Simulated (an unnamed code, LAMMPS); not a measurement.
## Amorphous Ge (65 atoms): a reference run and its variants

Density of this cell: 5.01 g/cm³. The cell holds 65 atoms: 65 Ge. Cell: a = 11.613 Å, b = 11.613 Å, c = 11.613 Å, α = 90.0°, β = 90.0°, γ = 90.0°. 65 atoms (65 Ge) placed at random at 5.01 g/cm³, melted at 3500 K for 10 ps at fixed volume with the Tersoff potential (Tersoff, Phys. Rev. B 39, 5566 (1989)). Quenched from 3500 K to 700 K at 5 K/ps and fixed volume, held 5 ps, then minimised at fixed cell.

Geometry: as built.

Reference run: Kohn-Sham DFT, PBE, PAW (set soft_2), plane waves (unnamed code), cutoff 420 eV, Γ point, gaussian smearing of 0.05 eV.

* r.m.s. force component: 0.2139 eV/Å
* pressure: 1.179 GPa
* gap (highest filled to lowest empty level): 0.1907 eV
* SCF cycles: 14
* time: 42 s on 4 threads of Arm Neoverse V2, shared host

Variants, in no order:
A. k-mesh 2×2×2
B. cutoff 250 eV
C. basis.ecutwfc = "400 eV", scf.occupations.method = "cold" and scf.occupations.width = 0.001

Q: Order the variants from the smallest to the largest r.m.s. change of the forces.

C, B, A.

```csv
variant,"Δ force, r.m.s. (meV/Å)",share of r.m.s. force (%)
"C. basis.ecutwfc = "400 eV", scf.occupations.method = "cold" and scf.occupations.width = 0.001",0.448,0.210
B. cutoff 250 eV,45.2,21.1
A. k-mesh 2×2×2,126,59.0
```

[Logs are printed without paths, hosts, clocks, repeated set-up lines and the standing remarks that a program may print on its own settings, such as how far it seeks lower states.]

[Hosts, paths, dates, database ids (printed as entryN), source tags and the programs' standing remarks are cut or masked in the printed files.]
